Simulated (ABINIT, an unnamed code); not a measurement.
# Ca2Pb (Fm-3m): Bethe-Salpeter spectra with ABINIT, part 2 of 3

Aim: the absorption spectrum of Ca2Pb (Fm-3m) with electron-hole interaction, and what each part of the kernel does.

ABINIT 10.8.3.22 (patched build) and the unnamed code; LDA and many-body steps on it, plane waves. Known limits of the many-body steps: not at the basis limit; exchange with frozen shells missing; mesh may overstate the screening; no spin-orbit coupling; coarse k mesh; bindings not settled in the k mesh.

So far. Step 4 (Self-energy, 2×2×2 mesh, 70 bands, screening to 98 eV): The gap on the mesh goes from 0.67 eV to 1.17 eV, a correction of +0.50 eV. Step 5 (Excitons): The lowest state lies at 1.181 eV, 0.043 eV under the direct gap.

### Step 6. Triplet (no exchange term)

Level of this step: Bethe-Salpeter equation on LDA with a scissors shift, plane waves, norm-conserving pseudopotentials (ABINIT).

Contents of run.abi:

```
acell 3*1.0 Angstrom
rprim 
  0.000000000000 3.801573480000 3.801573480000
  3.801573480000 0.000000000000 3.801573480000
  3.801573480000 3.801573480000 0.000000000000
ntypat 2
znucl 20 82
natom 3
typat 1 1 2
xred 
  0.750000000000 0.750000000000 0.750000000000
  0.250000000000 0.250000000000 0.250000000000
  0.000000000000 0.000000000000 0.000000000000
pp_dirpath "pseudos"
pseudos "Ca.upf, Pb.upf"
ecut 30
ngkpt 2 2 2
nshiftk 1
shiftk 0 0 0
kptopt 1
chksymbreak 0
istwfk *1
occopt 1
irdwfk 1
optdriver 99
bs_calctype 1
mbpt_sciss 0.502 eV
bs_loband 15
nband 25
bs_exchange_term 0
bs_coulomb_term 11
bs_coupling 0
bs_algorithm 1
bs_freq_mesh 0 5 0.05 eV
zcut 0.15 eV
ecuteps 3.6
ecutwfn 15
inclvkb 2
irdscr 1
indata_prefix "in"
outdata_prefix "out"
tmpdata_prefix "tmp"
```

The run is started by

```sh
$ abinit run.abi > log
```

Numbers of over 12 decimals in the logs are rounded to 6 here.

The log of the run:

```text
.Version 10.8.3.22 of ABINIT. v10.8.2 released Aug 2026.

 Symmetries : space group Fm -3 m (#225); Bravais cF (face-center cubic)
[... echo of the input left out ...]
== DATASET  1 ==================================================================
-   mpi_nproc: 1, omp_nthreads: -1 (-1 if OMP is not activated)

--- !DatasetInfo
iteration_state: {dtset: 1, }
dimensions: {natom: 3, nkpt: 3, mband: 25, nsppol: 1, nspinor: 1, nspden: 1, mpw: 2085, }
cutoff_energies: {ecut:  15.0, pawecutdg:  -1.0, }
electrons: {nelect:   3.40000000E+01, charge:   0.00000000E+00, occopt:   1.00000000E+00, tsmear:   1.00000000E-02, }

 Exciton: Calculation of dielectric properties by solving the Bethe-Salpeter equation
 in frequency domain and reciprocal space on a transitions basis set.
 Based on a program developed by L. Reining, V. Olevano, F. Sottile,
 S. Albrecht, and G. Onida. Incorporated in ABINIT by M. Giantomassi.

.Using double precision arithmetic ; gwpc =  8

[... cell and pseudopotentials left out ...]
--------------------------------------------------------------------------------

 ==== K-mesh for the wavefunctions ====
 Number of points in the irreducible wedge :     3
[... list of points left out ...]
 Together with 48 symmetry operations and time-reversal symmetry
 yields     8 points in the full Brillouin Zone.

 ==== Q-mesh for the screening function ====
 Number of points in the irreducible wedge :     3
[... list of points left out ...]
 Together with 48 symmetry operations and time-reversal symmetry
 yields     8 points in the full Brillouin Zone.

 vcoul_init : cutoff-mode = AUXILIARY_FUNCTION
 q-points for optical limit:   1
     1)      0.000010    0.000020    0.000030
 setmesh: FFT mesh size selected  =    27x   27x   27
[...]
average of density, n =  0.045823
 r_s =    1.7336
 omega_plasma =   20.6490 [eV]

. Writing resonant excitonic Hamiltonian on file out_BSR; file size=   0.00 [Gb].
 Direct diagonalization of the resonant excitonic Hamiltonian, Matrix size= 192
. Using LAPACK sequential version.
 Excitonic eigenvalues in eV up to n=   32
   1.12383   1.12459   1.12476   1.15559   1.18763   1.18771   1.52325   1.52332
   1.53297   1.88800   1.89004   1.89272   1.89549   1.95629   1.95631   2.29574
   2.29578   2.33502   2.33762   2.33797   2.35175   2.49961   2.49976   2.51897
   2.54353   2.54568   2.55268   2.55582   2.55909   2.62368   2.64981   2.64985

 First excitonic eigenvalue=    1.12 [eV]
 Last  excitonic eigenvalue=    7.02 [eV]

 GW  direct gap       1.22  0.00 [eV]
 EXC direct gap       1.12  0.00 [eV]
 EXC binding energy   0.10  0.00 [eV]

 Excitonic eigenvalues up to the GW energy gap [eV]
  1 (  1.12  0.00)
  2 (  1.12  0.00)
  3 (  1.12  0.00)
  4 (  1.16  0.00)
  5 (  1.19  0.00)
  6 (  1.19  0.00)

 Macroscopic dielectric function:
 omega [eV] <KS_RPA_nlf>  <GW_RPA_nlf>  <BSE>
   0.0000  70.8162   0.0000  49.4349   0.0000  60.4916   0.0000
   0.0500  70.9725   1.0854  49.4806   0.2881  60.5702   0.5026
   0.1000  71.4461   2.2159  49.6186   0.5804  60.8075   1.0150
[...]
0.4000  82.3480  14.1753  52.5875   2.7139  66.0196   4.9860
   0.4500  85.8040  18.6246  53.5088   3.2010  67.6771   5.9732

 Writing KS-RPA macroscopic dielectric function without local fields to file: out_RPA_NLF_MDF
 Writing GW-RPA macroscopic dielectric function without local fields to file: out_GW_NLF_MDF
 Writing EXC Macroscopic dielectric function to file: out_EXC_MDF

== END DATASET(S) ==============================================================
================================================================================

 -outvars: echo values of variables after computation  --------
           etotal      0.0000000000E+00
            nband          25
             nkpt           3
          spgroup         225
 [... the other variables as echoed above ...]

 Calculation completed.
```

The lowest triplet lies at 1.124 eV; without spin-orbit coupling triplets are dark, so no spectrum is read.

### Step 7. Beyond Tamm-Dancoff

run.abi: that of step 6 with these lines changed.

```diff
@@ -29,5 +29,5 @@
 nband 25
-bs_exchange_term 0
+bs_exchange_term 1
 bs_coulomb_term 11
-bs_coupling 0
+bs_coupling 1
 bs_algorithm 1
```

The run is started by

```sh
$ abinit run.abi > log
```

The log of the run:

```text
.Version 10.8.3.22 of ABINIT. v10.8.2 released Aug 2026.

 Symmetries : space group Fm -3 m (#225); Bravais cF (face-center cubic)
[... echo of the input left out ...]
== DATASET  1 ==================================================================
-   mpi_nproc: 1, omp_nthreads: -1 (-1 if OMP is not activated)

--- !DatasetInfo
iteration_state: {dtset: 1, }
dimensions: {natom: 3, nkpt: 3, mband: 25, nsppol: 1, nspinor: 1, nspden: 1, mpw: 2085, }
cutoff_energies: {ecut:  15.0, pawecutdg:  -1.0, }
electrons: {nelect:   3.40000000E+01, charge:   0.00000000E+00, occopt:   1.00000000E+00, tsmear:   1.00000000E-02, }

 Exciton: Calculation of dielectric properties by solving the Bethe-Salpeter equation
 in frequency domain and reciprocal space on a transitions basis set.
 Based on a program developed by L. Reining, V. Olevano, F. Sottile,
 S. Albrecht, and G. Onida. Incorporated in ABINIT by M. Giantomassi.

.Using double precision arithmetic ; gwpc =  8

[... cell and pseudopotentials left out ...]
--------------------------------------------------------------------------------

 ==== K-mesh for the wavefunctions ====
 Number of points in the irreducible wedge :     3
[... list of points left out ...]
 Together with 48 symmetry operations and time-reversal symmetry
 yields     8 points in the full Brillouin Zone.

 ==== Q-mesh for the screening function ====
 Number of points in the irreducible wedge :     3
[... list of points left out ...]
 Together with 48 symmetry operations and time-reversal symmetry
 yields     8 points in the full Brillouin Zone.

 vcoul_init : cutoff-mode = AUXILIARY_FUNCTION
 q-points for optical limit:   1
     1)      0.000010    0.000020    0.000030
 setmesh: FFT mesh size selected  =    27x   27x   27
[...]
q = (  1.320237  0.000000  0.000000) [r.l.u.]
 q = (  0.000000  1.320237  0.000000) [r.l.u.]
 q = (  0.000000  0.000000  1.320237) [r.l.u.]
 q = ( -0.000000  1.143358  1.143358) [r.l.u.]
 q = (  1.143358  0.000000  1.143358) [r.l.u.]
 q = (  1.143358  1.143358  0.000000) [r.l.u.]
 Number of electrons calculated from density =   33.9784; Expected =   34.0000
 average of density, n =  0.045823
 r_s =    1.7336
 omega_plasma =   20.6490 [eV]

. Writing resonant excitonic Hamiltonian on file out_BSR; file size=   0.00 [Gb].
. Writing coupling excitonic Hamiltonian on file out_BSC; file size=   0.00 [Gb].
. Direct diagonalization of the full excitonic Hamiltonian, Matrix size= 384
. Using LAPACK sequential version to solve FHv = ev with H positive definite.
 First excitonic eigenvalue:    1.18 [eV].
 Last  excitonic eigenvalue:    7.05 [eV].

 GW  direct gap       1.22  0.00 [eV]
 EXC direct gap       1.18  0.00 [eV]
 EXC binding energy   0.04  0.00 [eV]

 Excitonic eigenvalues up to the GW energy gap [eV]
193 (  1.18  0.00)
194 (  1.20  0.00)
195 (  1.20  0.00)

 Macroscopic dielectric function:
 omega [eV] <KS_RPA_nlf>  <GW_RPA_nlf>  <BSE>
   0.0000  70.8162   0.0000  49.4349   0.0000  45.8699  -0.0000
   0.0500  70.9725   1.0854  49.4806   0.2881  45.9153   0.2857
   0.1000  71.4461   2.2159  49.6186   0.5804  46.0520   0.5757
[...]
0.4000  82.3480  14.1753  52.5875   2.7139  48.9979   2.6943
   0.4500  85.8040  18.6246  53.5088   3.2010  49.9129   3.1781

 Writing KS-RPA macroscopic dielectric function without local fields to file: out_RPA_NLF_MDF
 Writing GW-RPA macroscopic dielectric function without local fields to file: out_GW_NLF_MDF
 Writing EXC Macroscopic dielectric function to file: out_EXC_MDF

== END DATASET(S) ==============================================================
================================================================================

 -outvars: echo values of variables after computation  --------
           etotal      0.0000000000E+00
            nband          25
             nkpt           3
          spgroup         225
 [... the other variables as echoed above ...]

 Calculation completed.
```

This step gave:

| Item | Value |
| --- | --- |
| direct gap of the transition levels | 1.224 eV |
| transitions in the window | 192 |
| lowest state | 1.18 eV |
| binding of the lowest state below the direct gap | 0.04407 eV |
| Coulomb term of one mesh cell | 0.07515 eV |

The binding is 0.59 times the screened Coulomb term of one mesh cell (0.08 eV), so it is not shown settled.

The lowest state lies at 1.180 eV, 0.044 eV under the direct gap.

### Step 8. RPA with local fields (no direct term)

run.abi: that of step 7 with these lines changed.

```diff
@@ -28,8 +28,8 @@
 bs_loband 15
-nband 25
+nband 31
 bs_exchange_term 1
-bs_coulomb_term 11
-bs_coupling 1
-bs_algorithm 1
-bs_freq_mesh 0 5 0.05 eV
+bs_coulomb_term 0
+bs_coupling 0
+bs_algorithm 2
+bs_freq_mesh 0 7 0.05 eV
 zcut 0.15 eV
@@ -39,2 +39,4 @@
 irdscr 1
+bs_haydock_niter 300
+bs_haydock_tol -0.02 0
 indata_prefix "in"
```

The run is started by

```sh
$ abinit run.abi > log
```

The log of the run:

```text
.Version 10.8.3.22 of ABINIT. v10.8.2 released Aug 2026.

 Symmetries : space group Fm -3 m (#225); Bravais cF (face-center cubic)
[... echo of the input left out ...]
== DATASET  1 ==================================================================
-   mpi_nproc: 1, omp_nthreads: -1 (-1 if OMP is not activated)

--- !DatasetInfo
iteration_state: {dtset: 1, }
dimensions: {natom: 3, nkpt: 3, mband: 31, nsppol: 1, nspinor: 1, nspden: 1, mpw: 2085, }
cutoff_energies: {ecut:  15.0, pawecutdg:  -1.0, }
[...]
0.0500  72.0208   1.0860  50.4430   0.2885  43.9050   0.2068
   0.1000  72.4946   2.2170  50.5811   0.5812  44.0047   0.4163
[...]
0.4000  83.4017  14.1794  53.5540   2.7171  46.1291   1.9012
   0.4500  86.8591  18.6293  54.4764   3.2046  46.7803   2.2258

== END DATASET(S) ==============================================================
================================================================================

 -outvars: echo values of variables after computation  --------
           etotal      0.0000000000E+00
            nband          31
             nkpt           3
          spgroup         225
 [... the other variables as echoed above ...]

 Calculation completed.
```

Numbers from this step:

- direct gap of the transition levels: 1.224 eV
- transitions in the window: 336

### Step 9. Dielectric constant by perturbation theory

This step: unnamed code; DFT, LDA, linear response to an electric field, plane waves, PAW.

The response to a uniform field gives ε∞, a yardstick for the screening that GW builds on its mesh.

Contents of input.yaml:

```yaml
crystal:
  lattice:
    - [0.0, 3.80157348, 3.80157348]
    - [3.80157348, 0.0, 3.80157348]
    - [3.80157348, 3.80157348, 0.0]
  atoms:
    - { symbol: Ca, position: [0.75, 0.75, 0.75] }
    - { symbol: Ca, position: [0.25, 0.25, 0.25] }
    - { symbol: Pb, position: [0.0, 0.0, 0.0] }
kpoints:
  mp_grid: { grid: [6, 6, 6] }
hamiltonian:
  xc: lda
scf:
  occupations: { method: fixed }
dielectric: {}
```

The run is started by

```sh
$ dft run input.yaml --threads 1 --pin off --max-ram 1382MiB --backend cpu --events-out ev --progress --plain --runs-dir out
```

The log of the run:

```text
Engine: dft, aarch64-unknown-linux-gnu
Pseudopotentials: kind: paw
Pseudopotential: Ca, paw, valence charge 10, recommended cutoff 420 eV (normal), Ca.paw
Pseudopotential: Pb, paw, valence charge 14, recommended cutoff 420 eV (normal), Pb.paw
Functional definition: SPW92
  exchange = slater_x
  correlation = pw_c
Crystal: 3 atoms, lattice volume = 109.880 Å³
[...]
site 1:
         1.68037   -0.00000    0.00000
        -0.00000    1.68037    0.00000
        -0.00000    0.00000    1.68037
    site 2:
        -3.36075    0.00000    0.00000
         0.00000   -3.36075   -0.00000
         0.00000    0.00000   -3.36075
  Z* charge neutrality: 6.097e-4 e pre-enforcement
  solved inside a basis spanned on kpoints, on 8×8×8 k-points transformed towards the longest dipole: ε∞ is read to err by 4.7e-2, Z* by 2.0e-2 e (field_mesh: kpoints solves on kpoints); Z* is corrected for what the basis lacks
[key lines of the parts left out:]
SCF converged after 7 iterations
Free energy (F): -15149.309612 eV
Fermi energy:    5.625736 eV
```

Wall time 66 s (1 thread); peak memory 0.59 GiB.

The field response gives a mean ε∞ of 13.21, which the model screening below takes as its input.

### Step 10. Model screening

This step: ABINIT 10.8.3.22 (patched build); Bethe-Salpeter equation on LDA with a scissors shift, plane waves, norm-conserving pseudopotentials.

run.abi: that of step 8 with these lines changed.

```diff
@@ -30,3 +30,3 @@
 bs_exchange_term 1
-bs_coulomb_term 0
+bs_coulomb_term 21
 bs_coupling 0
@@ -38,3 +38,4 @@
 inclvkb 2
-irdscr 1
+mdf_epsinf 13.21
+irdden 1
 bs_haydock_niter 300
```

The run is started by

```sh
$ abinit run.abi > log
```

The log of the run:

```text
.Version 10.8.3.22 of ABINIT. v10.8.2 released Aug 2026.

 Symmetries : space group Fm -3 m (#225); Bravais cF (face-center cubic)
[... echo of the input left out ...]
== DATASET  1 ==================================================================
-   mpi_nproc: 1, omp_nthreads: -1 (-1 if OMP is not activated)

--- !DatasetInfo
iteration_state: {dtset: 1, }
dimensions: {natom: 3, nkpt: 3, mband: 31, nsppol: 1, nspinor: 1, nspden: 1, mpw: 2085, }
cutoff_energies: {ecut:  15.0, pawecutdg:  -1.0, }
[...]
0.0500  72.0208   1.0860  50.4430   0.2885  55.9925   0.4372
   0.1000  72.4946   2.2170  50.5811   0.5812  56.1983   0.8833
[...]
0.4000  83.4017  14.1794  53.5540   2.7171  60.7319   4.3909
   0.4500  86.8591  18.6293  54.4764   3.2046  62.1788   5.2840

== END DATASET(S) ==============================================================
================================================================================

 -outvars: echo values of variables after computation  --------
           etotal      0.0000000000E+00
            nband          31
             nkpt           3
          spgroup         225
 [... the other variables as echoed above ...]

 Calculation completed.
```

This step gave:

| Property | Result |
| --- | --- |
| direct gap of the transition levels | 1.224 eV |
| transitions in the window | 336 |
| Coulomb term of one mesh cell | 0.3232 eV |

### Step 11. Empty states on the mesh, 4×4×4 mesh, 32 bands

This step: DFT, LDA, plane waves, norm-conserving pseudopotentials.

Contents of run.abi:

```
acell 3*1.0 Angstrom
rprim 
  0.000000000000 3.801573480000 3.801573480000
  3.801573480000 0.000000000000 3.801573480000
  3.801573480000 3.801573480000 0.000000000000
ntypat 2
znucl 20 82
natom 3
typat 1 1 2
xred 
  0.750000000000 0.750000000000 0.750000000000
  0.250000000000 0.250000000000 0.250000000000
  0.000000000000 0.000000000000 0.000000000000
pp_dirpath "pseudos"
pseudos "Ca.upf, Pb.upf"
ecut 30
ngkpt 4 4 4
nshiftk 1
shiftk 0.11 0.21 0.31
kptopt 3
chksymbreak 0
iscf -2
irdden 1
istwfk *1
nband 32
nbdbuf 4
tolwfr 1e-09
nstep 60
prtvol 0
indata_prefix "in"
outdata_prefix "out"
tmpdata_prefix "tmp"
```

The run is started by

```sh
$ abinit run.abi > log
```

The log of the run:

```text
.Version 10.8.3.22 of ABINIT. v10.8.2 released Aug 2026.

 Symmetries : space group Fm -3 m (#225); Bravais cF (face-center cubic)
[... echo of the input left out ...]
== DATASET  1 ==================================================================
-   mpi_nproc: 1, omp_nthreads: -1 (-1 if OMP is not activated)

--- !DatasetInfo
iteration_state: {dtset: 1, }
dimensions: {natom: 3, nkpt: 64, mband: 32, nsppol: 1, nspinor: 1, nspden: 1, mpw: 5851, }
cutoff_energies: {ecut:  30.0, pawecutdg:  -1.0, }
[...]
0.11265    0.16181    0.18715    0.18737    0.27824    0.27972    0.28074    0.28900
   0.29216    0.29495    0.31502    0.31683    0.32324    0.32344    0.32513    0.41862
 prteigrs : prtvol=0 or 1, do not print more k-points.

== END DATASET(S) ==============================================================
================================================================================

 -outvars: echo values of variables after computation  --------
            nband          32
             nkpt          64
          spgroup         225
 [... the other variables as echoed above ...]

 Calculation completed.
```

Numbers from this step:

- gap: 0.7401 eV
- k of the valence top: -0.4725, 0.0525, 0.0775
- k of the conduction bottom: 0.0275, -0.4475, -0.4225
- least direct gap: 0.8038 eV
- k points computed: 64
- lowest point of the top converged band, above the valence top: 5.222 eV

On this mesh the gap is 0.740 eV.

[end of part 2 of 3]

[Paths, hosts, dates, memory and timing lines, banners, echoed tables and standing remarks are left out of the program output.]

[Logs are printed without paths, hosts, clocks, repeated set-up lines and the standing remarks that a program may print on its own settings, such as how far it seeks lower states.]

[Runs of the session that timed out or met a known fault of the program may be left out.]

[Hosts, paths, dates, database ids (printed as entryN), source tags and the programs' standing remarks are cut or masked in the printed files.]

[G0W0 gaps are taken among the corrected bands and points alone; a level outside them can change the order at an edge.]

[Where the unnamed code stands beside ABINIT at settings called matched, ABINIT's density can come from a denser mesh and the files from another edition; pairs whose starting gaps differed by over 0.03 eV were left out, so agreement reads better than it is.]
